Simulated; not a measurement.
# Static dielectric constant and longitudinal mode frequencies of LuTlO₂ along the c axis

I want to know how strongly LuTlO₂ screens a static field along c, and where it reflects infrared light polarised that way. Two polar modes contribute. The tempting shortcut is to treat each by itself, so I also check what that costs.

The crystal is the R-3m structure with four atoms in the cell. It comes from a database of computed crystals and need not be the stable polymorph. Starting structures of one or more of the runs were taken from the Materials Project.

| quantity | symbol | value | unit | origin |
| --- | --- | --- | --- | --- |
| volume of the primitive cell | Ω | 63.185 | Å³ | computed [1] |
| electronic dielectric constant along this axis | ε_∞ | 6.487 | – | computed [1] |
| transverse frequency of polar mode 1 | ω_1 | 49.91 | cm⁻¹ | computed [1] |
| oscillator strength of mode 1, the squared mode charge (Σ Z* e/√M)² | S_1 | 0.4057 | e²/u | computed [1] |
| transverse frequency of polar mode 2 | ω_2 | 250.7 | cm⁻¹ | computed [1] |
| oscillator strength of mode 2, the squared mode charge (Σ Z* e/√M)² | S_2 | 0.9683 | e²/u | computed [1] |

[1] Computed: unnamed code, DFT PBEsol, scalar-relativistic, plane waves, PAW.

Constants: e = 1.6022×10⁻¹⁹ C; u = 1.6605×10⁻²⁷ kg; e^2/4πε_0 = 14.4 eV Å; c = 2.9979×10⁸ m/s.

The runs behind the computed values (settings):

| task | program | k mesh | cutoff | occupations | volume an atom (Å³) | gap on the mesh (eV) |
| --- | --- | --- | --- | --- | --- | --- |
| phonons by linear response | unnamed code | 9×9×9 | 420 eV | fixed | 15.796 | 1.25 |

## From mode charges to ε(ω)

I take the ions as harmonic and undamped. A mode with amplitude Qⱼ and mode charge pⱼ then obeys

Q̈ⱼ = −ωⱼ²Qⱼ + pⱼE

and adds pⱼQⱼ/Ω to the polarisation, where Ω without an index is the cell volume. The electrons follow at once, because phonon energies are far below the gap, so they enter only through ε∞. Solving for an oscillating field gives

ε(ω) = ε∞ + Σ Ωⱼ²/(ωⱼ² − ω²)

Ωⱼ² = K Sⱼ/Ω, with Sⱼ = pⱼ²

Here K converts strength over volume to a squared wavenumber. With e²/ε₀ = 4π × 14.4 eV Å, one factor e to turn eV into J, 10⁻²⁰ m² for Å², and c in cm/s:

K = 4π × 14.4 × 1.6022×10⁻¹⁹ / [1.6605×10⁻²⁷ × 10⁻²⁰ × (2π × 2.9979×10¹⁰)²] = 4.9210×10⁷ cm⁻² Å³ u/e²

The squared plasma frequencies are

Ω₁² = 4.9210×10⁷ × 0.4057 / 63.185 = 3.160×10⁵ cm⁻²

Ω₂² = 4.9210×10⁷ × 0.9683 / 63.185 = 7.541×10⁵ cm⁻²

## The static constant

At ω = 0,

ε(0) = 6.487 + 3.160×10⁵/49.91² + 7.541×10⁵/250.7²

ε(0) = 6.487 + 126.9 + 12.00 = 145.3

The terms are added before rounding. Mode 1 has the smaller strength but supplies most of the result, because its term goes as 1/ω₁².

## Each mode alone

A longitudinal wave along c has D = 0, so its frequency is a zero of ε(ω). If I keep only one mode in the sum, the zero is at

ωL² = ω² + Ω²/ε∞

For mode 2, the stronger one:

ωL₂(alone) = √(250.7² + 7.541×10⁵/6.487) = 423.2 cm⁻¹

For mode 1 the same formula gives roughly 2500 + 4.9×10⁴ cm⁻² for the square, or about 230 cm⁻¹.

The step I distrust is the neglect of the shared field. With D = 0 the field is −Σ pⱼQⱼ/(ε₀ε∞Ω), so each mode is driven by the other's dipole as well as its own. That could be ignored only if Ωⱼ²/ε∞ were small beside ω₂² − ω₁². Here the spacing is about 6×10⁴ cm⁻² and Ω₂²/ε∞ is about twice that.

## Both modes together

Setting ε = 0 with both terms and multiplying out gives a quadratic in x = ω²:

x² − σx + P = 0

σ = ω₁² + ω₂² + (Ω₁² + Ω₂²)/ε∞

P = ω₁²ω₂² ε(0)/ε∞

The numbers are

σ = 49.91² + 250.7² + (3.160×10⁵ + 7.541×10⁵)/6.487 = 2.3030×10⁵ cm⁻²

P = 49.91² × 250.7² × 145.3/6.487 = 3.5068×10⁹ cm⁻⁴

√(σ² − 4P) = √(3.901×10¹⁰) = 1.975×10⁵ cm⁻²

ωL₁ = √[(2.3030×10⁵ − 1.975×10⁵)/2] = 128.0 cm⁻¹

ωL₂ = √[(2.3030×10⁵ + 1.975×10⁵)/2] = 462.5 cm⁻¹

One zero lies between the transverse frequencies and one above both, as it must, since ε climbs from −∞ to +∞ between poles. The product of the roots, the generalised Lyddane-Sachs-Teller relation, checks the arithmetic:

ε∞ (ωL₁ωL₂/ω₁ω₂)² = 6.487 × (128.0/49.91 × 462.5/250.7)² = 145.2

This agrees with ε(0) within rounding.

| quantity | model | reference value | unit | model less reference |
| --- | --- | --- | --- | --- |
| strongest mode taken alone, against the diagonalisation of the dynamical matrix with the macroscopic field (longitudinal mode next above it) | 423.2 | 462.5 (a) | cm⁻¹ | −39 (−8.5 %) |
| highest zero of ε(ω), against the diagonalisation of the dynamical matrix with the macroscopic field | 462.5 | 462.5 (a) | cm⁻¹ | 0 (+0.0 %) |
| static dielectric constant, against the relaxed-ion tensor of the same run | 145.3 | 145.3 (a) | – | 0 (+0.0 %) |

(a) Full calculation, as in [1].

## What the comparison says

The agreement of ε(0) and of the upper zero confirms my units and bookkeeping only: the full calculation does equivalent algebra on the same inputs. It is no test against a real crystal.

The miss of the isolated-mode formula is real, and its cause is shown by the quadratic. Coupling through the field leaves the sum of the squared frequencies unchanged but pushes them apart. The upper estimate is therefore too low, by 39 cm⁻¹, and the lower one too high, by about 100 cm⁻¹. The lower mode suffers far more in proportion. Assigning each longitudinal mode to the transverse one below it is a convention, since their displacement patterns differ.

## How far I trust the inputs

The weak point is ω₁. Its square is only about 4 % of ω₂², so an error in its restoring force worth 2 % of ω₂² would change ω₁² by half. If ω₁² fell by half, mode 1's share of ε(0) would double. I regard an error of that size as possible for a semilocal functional, and thermal anharmonicity can also shift so soft a mode. I therefore read ε(0) as "large, probably of order 100".

The longitudinal frequencies are steadier. Semilocal functionals tend to overestimate ε∞. The run also warned about the mesh resolution of its field response, but its own estimate of the resulting error in ε∞ is below 1 %, so the functional is the larger concern. An ε∞ 10 % too high would put ωL₂ about 4 % too low. The clamped cell is harmless here: R-3m has an inversion centre, so there is no piezoelectric contribution to add.

## Using the numbers

For a capacitor with c normal to the plates, capacitance follows ε(0) directly. A design tolerance of 10 % would need ω₁ to about 5 %, which I can't promise; the constant would have to be measured first.

Ionic screening of a charged sheet normal to c is more forgiving. The field goes as 1/ε∞ with electrons alone and as 1/ε(0) once the ions respond, so the ionic part is 1/ε∞ − 1/ε(0). The second term is so small that halving ε(0) changes the difference by only about 5 %.

For a reflectivity measurement with light polarised along c, I would look for strong bands at 49.91–128.0 and 250.7–462.5 cm⁻¹, with edges rounded by damping. Choosing the spectrometer range can bear errors of tens of cm⁻¹. It can't bear the isolated-mode shortcut, which would stretch the lower band to about 230 cm⁻¹ and nearly close the gap between the two.

Wall times in the study that this comes from, which may hold more runs than are used here (PBEsol, LuTlO2, 4 atoms, k-mesh 9×9×9, cutoff 420 eV), all on 2 threads of AMD EPYC 9R45 (Zen 5), shared host:

| run | runs | wall time |
| --- | --- | --- |
| cell relaxation | 2 | 3.3 to 13 s each |
| DFPT phonons | 1 | 2.6 min |
